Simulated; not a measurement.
**Formation energy and levels of the substitutional impurity Pt_Ca in CaO (Fm-3m)**

Wanted: the transition levels of a substitutional impurity in CaO (Fm-3m), from a cell of 54 host atoms with 1 Ca taken out and 1 Pt put in.

Program: an electronic-structure code. Level of theory: place-levels on r2SCAN runs: charge-transition levels and formation energies with image-charge correction and potential alignment at the atomic sites; PAW set soft_1. Results are calculated unless marked as measured.

## (1) Set-up

The cell holds 54 atoms: 26 Ca, 27 O and 1 Pt. Cell: a = 10.173 Å, b = 10.173 Å, c = 10.173 Å, α = 60.0°, β = 60.0°, γ = 60.0°. It derives from CaO (space group Fm-3m). Nearest the centre at fractional (0.667, 0.667, 0.333): Pt51 at 0.00 Å, O28 at 2.40 Å, O44 at 2.40 Å, O32 at 2.40 Å, O34 at 2.40 Å, O46 at 2.40 Å, O50 at 2.40 Å, Ca21 at 3.39 Å.

As a file:

```xyz
54
Lattice="0.0000 7.1931 7.1931 7.1931 0.0000 7.1931 7.1931 7.1931 0.0000" Properties=species:S:1:pos:R:3 pbc="T T T"
Ca    0.0000    0.0000    0.0000
O     2.3977    2.3977    2.3977
Ca    2.3977    2.3977    0.0000
O     4.7954    4.7954    2.3977
Ca    4.7954    4.7954    0.0000
O     7.1931    7.1931    2.3977
Ca    2.3977    0.0000    2.3977
O     4.7954    2.3977    4.7954
Ca    4.7954    2.3977    2.3977
O     7.1931    4.7954    4.7954
Ca    7.1931    4.7954    2.3977
O     9.5908    7.1931    4.7954
Ca    4.7954    0.0000    4.7954
O     7.1931    2.3977    7.1931
Ca    7.1931    2.3977    4.7954
O     9.5908    4.7954    7.1931
Ca    9.5908    4.7954    4.7954
O    11.9885    7.1931    7.1931
Ca    0.0000    2.3977    2.3977
O     2.3977    4.7954    4.7954
Ca    2.3977    4.7954    2.3977
O     4.7954    7.1931    4.7954
Ca    4.7954    7.1931    2.3977
O     7.1931    9.5908    4.7954
Ca    2.3977    2.3977    4.7954
O     4.7954    4.7954    7.1931
Ca    4.7954    4.7954    4.7954
O     7.1931    7.1931    7.1931
Ca    7.1931    7.1931    4.7954
O     9.5908    9.5908    7.1931
Ca    4.7954    2.3977    7.1931
O     7.1931    4.7954    9.5908
Ca    7.1931    4.7954    7.1931
O     9.5908    7.1931    9.5908
Ca    9.5908    7.1931    7.1931
O    11.9885    9.5908    9.5908
Ca    0.0000    4.7954    4.7954
O     2.3977    7.1931    7.1931
Ca    2.3977    7.1931    4.7954
O     4.7954    9.5908    7.1931
Ca    4.7954    9.5908    4.7954
O     7.1931   11.9885    7.1931
Ca    2.3977    4.7954    7.1931
O     4.7954    7.1931    9.5908
Ca    4.7954    7.1931    7.1931
O     7.1931    9.5908    9.5908
Ca    7.1931    9.5908    7.1931
O     9.5908   11.9885    9.5908
Ca    4.7954    4.7954    9.5908
O     7.1931    7.1931   11.9885
Pt    7.1931    7.1931    9.5908
O     9.5908    9.5908   11.9885
Ca    9.5908    9.5908    9.5908
O    11.9885   11.9885   11.9885
```

Screening for the image-charge correction: ε∞ = 3.85, ε0 = 16.67, computed on the host (DFPT, PBEsol, on the r2SCAN cell), and a cell off the functional's own equilibrium shifts the ionic part.

The cell's shortest repeat is 10.2 Å.

## (2) The runs of each charge state

A transition level is the Fermi level at which two charge states cost the same, so each charge needs its own total energy, at its own relaxed structure.

Each atom starts 0.05 Å or so off its site in a random direction: a symmetric start keeps its symmetry, and would miss off-centre moves and Jahn–Teller distortions. Forces are taken at one point at (¼, ¼, ¼). The cell holds 1 electron more than the neutral one, with a uniform background that keeps it neutral on the whole. The electron count is odd, so at least one spin is unpaired; this run locks the moment at 1 μB.

The sampling was tested on the host first: at the k-points planned (1x1x1 shifted 0.25 0.25 0.25) its energy lies 0.005 eV an atom from the dense-mesh value, under the bound of 0.02 eV set for this test; that bounds the host's error, not the defect's.

One of the inputs; charge, spin and start change from state to state.

File qm1_M1.relax/input.yaml:

```yaml
crystal:
  lattice:
    - [0.0, 2.39769239, 2.39769239]
    - [2.39769239, 0.0, 2.39769239]
    - [2.39769239, 2.39769239, 0.0]
  atoms:
    - { symbol: Ca, position: [0.0, 0.0, 0.0] }
    - { symbol: O, position: [0.5, 0.5, 0.5] }
  supercell: [3, 3, 3]
  defects: [{ substitution: { at: 50, symbol: Pt } }]
total_charge: -1
basis:
  ecutwfc: 500
  xc_grid: 2
hamiltonian:
  xc: r2scan
  pseudopotentials: { kind: paw, paw: { folder: soft_1 } }
kpoints:
  mp_grid: { grid: [1, 1, 1], shift: [0.25, 0.25, 0.25] }
magnetization:
  spin_polarized: true
  initial_magnetization: 1
  spin_locking: { lock_magnetization: hard }
scf:
  occupations: { method: fixed }
  max_iter: 100
output:
  forces: true
  charged_corrections: { epsilon: 3.85, static_epsilon: 16.67 }
relax:
  f_tol: 0.02
  max_steps: 80
  random_displacement: { amplitude: 0.05, seed: 1427 }
checkpoint:
  write: "../qm1_M1.relax.run"
  compress: false
  write_wavefunctions: true
  write_every: 100000
```

Launch:

```sh
dft run input.yaml --threads 4 --pin off --max-ram 15073MiB --backend cpu --events-out ev --progress --plain --runs-dir out
```

Defect states can disperse in a cell of this size, so the energy is taken again at a 2×2×2 shifted mesh, on the relaxed structure.

The run of this state that the levels use, under r2SCAN:

File qm1_M1.point/input.yaml:

```yaml
crystal:
  checkpoint: "../qm1_M1.relax.run"
  host: checkpoint
total_charge: -1
basis:
  ecutwfc: 500
  xc_grid: 2
hamiltonian:
  xc: r2scan
  pseudopotentials: { kind: paw, paw: { folder: soft_1 } }
kpoints:
  mp_grid: { grid: [2, 2, 2], shift: [0.5, 0.5, 0.5] }
magnetization:
  spin_polarized: true
  initial_magnetization: 1
  spin_locking: { lock_magnetization: hard }
scf:
  occupations: { method: fermi_dirac, width: 0.01 }
  max_iter: 100
output:
  forces: true
  eigenvalues: true
  charged_corrections:
    epsilon: 3.85
    static_epsilon: 16.67
    defect_position: [0.666667, 0.666667, 0.333333]
  eigenstates: { localisation: true }
  populations: true
  efg: {}
checkpoint:
  read: "../qm1_M1.relax.run"
  write: "../qm1_M1.point.run"
  compress: false
  write_wavefunctions: false
  write_every: 100000
```

Relaxations under r2SCAN at one point at (¼, ¼, ¼); times on 4 threads of AMD EPYC 7571, shared host:

```csv
charge,moment (μB),occupations,outcome,steps,largest displacement against the far atoms (Å),time
−1,1,fixed,converged,6,0.33,12 min
0,0,fixed,not converged,-,-,4.7 min
0,0,fermi-dirac,converged,12,0.38,10 min
+1,1,fixed,converged,7,0.25,13 min
0,2,fixed,converged,4,0.03,7.9 min
```

Single points under r2SCAN at a 2×2×2 shifted mesh; times on 4 threads of AMD EPYC 7571, shared host:

```csv
charge,moment (μB),occupations,outcome,time
−1,1,fermi-dirac,converged,8.9 min
0,0,fermi-dirac,converged,4.3 min
+1,1,fermi-dirac,converged,10 min
0,2,fermi-dirac,converged,10 min
```

Distances (Å) from Pt51 to the nearest atoms after relaxation with r2SCAN:

```csv
charge,moment (μB),1.,2.,3.,4.,5.,6.
−1,1,O 2.41,O 2.42,O 2.43,O 2.43,O 2.73,O 2.73
0,0,O 2.18,O 2.18,O 2.18,O 2.18,O 2.77,O 2.78
0,2,O 2.42,O 2.42,O 2.42,O 2.42,O 2.42,O 2.42
+1,1,O 2.15,O 2.15,O 2.15,O 2.15,O 2.53,O 2.53
```

## (3) place-levels, r2SCAN

A charged cell interacts with its images and the background, and its potential has another zero than the host's. place-levels removes the first by a point-charge model, screened by the static dielectric constant since the ions have relaxed around the charge, and the second by comparing potentials at atoms far from the defect.

The host is a run of the defect-free crystal in the same cutoffs, grids and k-points, so that basis and sampling errors cancel in part in the differences. The host is run in a cell of 2 atoms on a matching mesh. Its band edges are searched through the zone by a band path, so the gap is smaller than, or equal to, that on the mesh. Chemical potentials are energies per atom of Ca (fcc) and Pt (fcc), run with the same functional and cutoff.

File levels.point.yaml:

```yaml
host:
  run: host.point.run
states: [qm1_M1.point.run, q0.point.run, qp1_M1.point.run, q0_M2.point.run]
geometry_from:
  qm1_M1.point.run: qm1_M1.relax.run
  q0.point.run: q0.relax_smeared.run
  qp1_M1.point.run: qp1_M1.relax.run
  q0_M2.point.run: q0_M2.relax.run
chemical_potentials:
  Ca:
    energy: -1821.671293
    dataset: <sha256 of the dataset>
  Pt:
    energy: -12538.255568
    dataset: "<sha256 of the dataset>"
epsilon: 3.85
static_epsilon: 16.67
vertical:
  - { from: qm1_M1.point.run, to: qm1_M1.point_neutral.run }
  - { from: qp1_M1.point.run, to: qp1_M1.point_neutral.run }
```

Launch:

```sh
dft place-levels levels.point.yaml -- --threads 4 --pin off --max-ram 15073MiB
```

Numbers of over 12 decimals in the logs are rounded to 6 here.

The program printed:

```text
[... repeated set-up lines and file paths are left out, and long positions are rounded to six places ...]
(+1/0) 1.771 eV above the valence edge, 2.427 eV under the conduction edge
(0/-1) 2.675 eV above the valence edge, 1.522 eV under the conduction edge
formation energy of charge +1: +5.266 eV with the Fermi level at the valence edge
formation energy of charge 0: +7.037 eV with the Fermi level at the valence edge
formation energy of charge -1: +9.712 eV with the Fermi level at the valence edge
vertical -1 to 0: no energy, since no alignment is typed
  the change from vertical[0].from (qm1_M1.point.run) to vertical[0].to (qm1_M1.point_neutral.run): by its potential at epsilon 3.85 it stands at 0.667 0.667 0.333, with an rms radius of about 2.4 Å (1.4 1.4 1.4 Å across the planes of the cell's vectors); [...]
vertical +1 to 0: no energy, since no alignment is typed
  the change from vertical[1].from (qp1_M1.point.run) to vertical[1].to (qp1_M1.point_neutral.run): by its potential at epsilon 3.85 it stands at 0.667 0.666 0.333, with an rms radius of about 2.2 Å (1.3 1.3 1.3 Å across the planes of the cell's vectors); [...]
  edges by r2scan, gap 4.197 eV; the host is sampled to repeats of 20.35 Å
  the defect's cells are sampled to repeats of 20.35 Å, like sampling
  charge +1: -75359.2858 eV with its correction of +0.330 eV, at epsilon 16.67, aligned at sites: +0.1921 eV, mean over 21 atomic sites at or beyond 5.09 Å from the defect at [0.6667, 0.6667, 0.3333], with -0.000000 for the charge's moments and without [...]
  charge 0: +0.000 eV for its dipole among its images, +0.000 omitted
  charge -1: -75339.9661 eV with its correction of -0.034 eV, at epsilon 16.67, aligned at sites: +0.1714 eV, mean over 21 atomic sites at or beyond 5.09 Å from the defect at [0.6667, 0.6667, 0.3333], with -0.000000 for the charge's moments and without [...]
  charge 0: states[1] (q0.point.run) stands 0.069 eV higher, with a moment of 0.00 μB against 2.00
  of states[2] (qp1_M1.point.run): its alignment with the host at atomic sites is doubtful: the cell is too small to show whether the defect's potential has decayed: take a larger one; stability_check_not_made
  of states[3] (q0_M2.point.run): its alignment with the host at atomic sites is doubtful: the cell is too small to show whether the defect's potential has decayed: take a larger one; stability_check_not_made
  of states[0] (qm1_M1.point.run): its alignment with the host at atomic sites is doubtful: the cell is too small to show whether the defect's potential has decayed: take a larger one; stability_check_not_made
  of states[1] (q0.point.run): its alignment with the host at atomic sites is doubtful: the cell is too small to show whether the defect's potential has decayed: take a larger one
  of vertical[0].from (qm1_M1.point.run): stability_check_not_made
  vertical[0].to (qm1_M1.point_neutral.run): levels filled in part (TS 0.005 eV): its energy is of no whole electron's
  of vertical[1].from (qp1_M1.point.run): stability_check_not_made
```

It took 0.97 s on 4 threads of AMD EPYC 7571, shared host.

Levels between the charges placed, in eV above the valence top:

```csv
,gap (eV),(+1/0),(0/−1)
r2SCAN,4.20,1.77,2.68
```

Corrections by state:

```csv
charge,moment (μB),image terms and alignment (eV),band filling (eV),ε used,"over the lowest of its charge, as the program ranks them, band filling apart (eV)"
+1,1.0,0.330,-,16.67,0.000
0,2.0,0.000,-,-,0.000
−1,1.0,-0.034,-,16.67,0.000
0,0.0,0.000,-,-,0.069
```

The charged structures listed were also run neutral, and place-levels reads from each pair, by the potential or the spins, how wide the charge is by which they differ; that can be the carrier of either run.

```csv
charge,rms radius (Å),spread where it is widest against the cell (Å),wide from (Å),reading
+1,2.2,1.29,1.44,narrow
−1,2.4,1.36,1.44,narrow
```

The neutral runs of these pairs need not share the spin of the lowest neutral state, and very wide values only mean spread over the cell.

From the program's caveats on the states, each cut to its opening words:

- charge +1 (1 μB), 0 (2 μB), −1 (1 μB), 0: its alignment with the host at atomic sites is doubtful: the cell is too small to show whether the defect's potential has decayed: take a larger one
- charge +1 (1 μB), 0 (2 μB), −1 (1 μB): flagged: stability check not made

Chemical potentials of the elements' reference phases, run alike. Formation energy by charge state (elemental references; gap 4.20 eV):

```csv
charge,at valence top (eV),at conduction bottom (eV),correction included (eV)
+1,5.27,9.46,0.33
0,7.04,7.04,0.00
−1,9.71,5.51,-0.03
```

```csv
Fermi level (eV),lowest formation energy (eV)
0.00,5.27
0.38,5.65
0.76,6.03
1.14,6.41
1.53,6.79
1.91,7.04
2.29,7.04
2.67,7.04
3.05,6.66
3.43,6.28
3.82,5.90
4.20,5.51
```

## (4) Results

```json
{
 "gap of the host": "4.20 eV (r2SCAN)",
 "level (plus 1/0)": "1.77 eV above the valence top",
 "level (0/minus 1)": "2.68 eV above the valence top",
 "lowest of the charges placed, just above the valence top (0.02 eV)": "+1",
 "lowest of the charges placed, just below the conduction bottom (0.02 eV)": "−1",
 "lowest formation energy at mid-gap of the charges run, elemental references": "7.04 eV"
}
```

In words: Of the charges placed (−1, 0 and +1), the lowest changes at 1.77 eV (+1/0) and 2.68 eV (0/−1) above the valence top, in a gap of 4.20 eV. Charges above +1 and below −1 were not placed, so these runs say nothing of levels that involve them. States placed: +1 at 1 μB; 0 at 2 μB and 0 μB; −1 at 1 μB. Other spin states or structures, where not listed, weren't placed. Pt is taken at its element; compounds, which aren't counted here, bound the chemical potentials and would shift these formation energies. The program doubts the alignment of potentials for at least one state, a sign that the cell is small. What this leaves open: r2SCAN makes the gap too small and tends to spread out bound carriers; where a gas molecule sets a chemical potential or the host's formation energy, its binding is uncorrected; spin–orbit coupling, which can matter with heavy atoms, is left out.

[Logs are printed without paths, hosts, clocks, repeated set-up lines and the standing remarks that a program may print on its own settings, such as how far it seeks lower states.]

[Hosts, paths, dates, database ids (printed as entryN), source tags and the programs' standing remarks are cut or masked in the printed files.]

[Where a table of states has a column of steps, it counts the stored structures, which are thinned; the runs took as many ionic steps or more.]

[A defect's name tells the site on which it was built; relaxed atoms can leave that site.]

[For some hosts the program warned that the k-mesh of the response run may be too coarse for force constants and the static dielectric constant; such warnings are not shown here.]
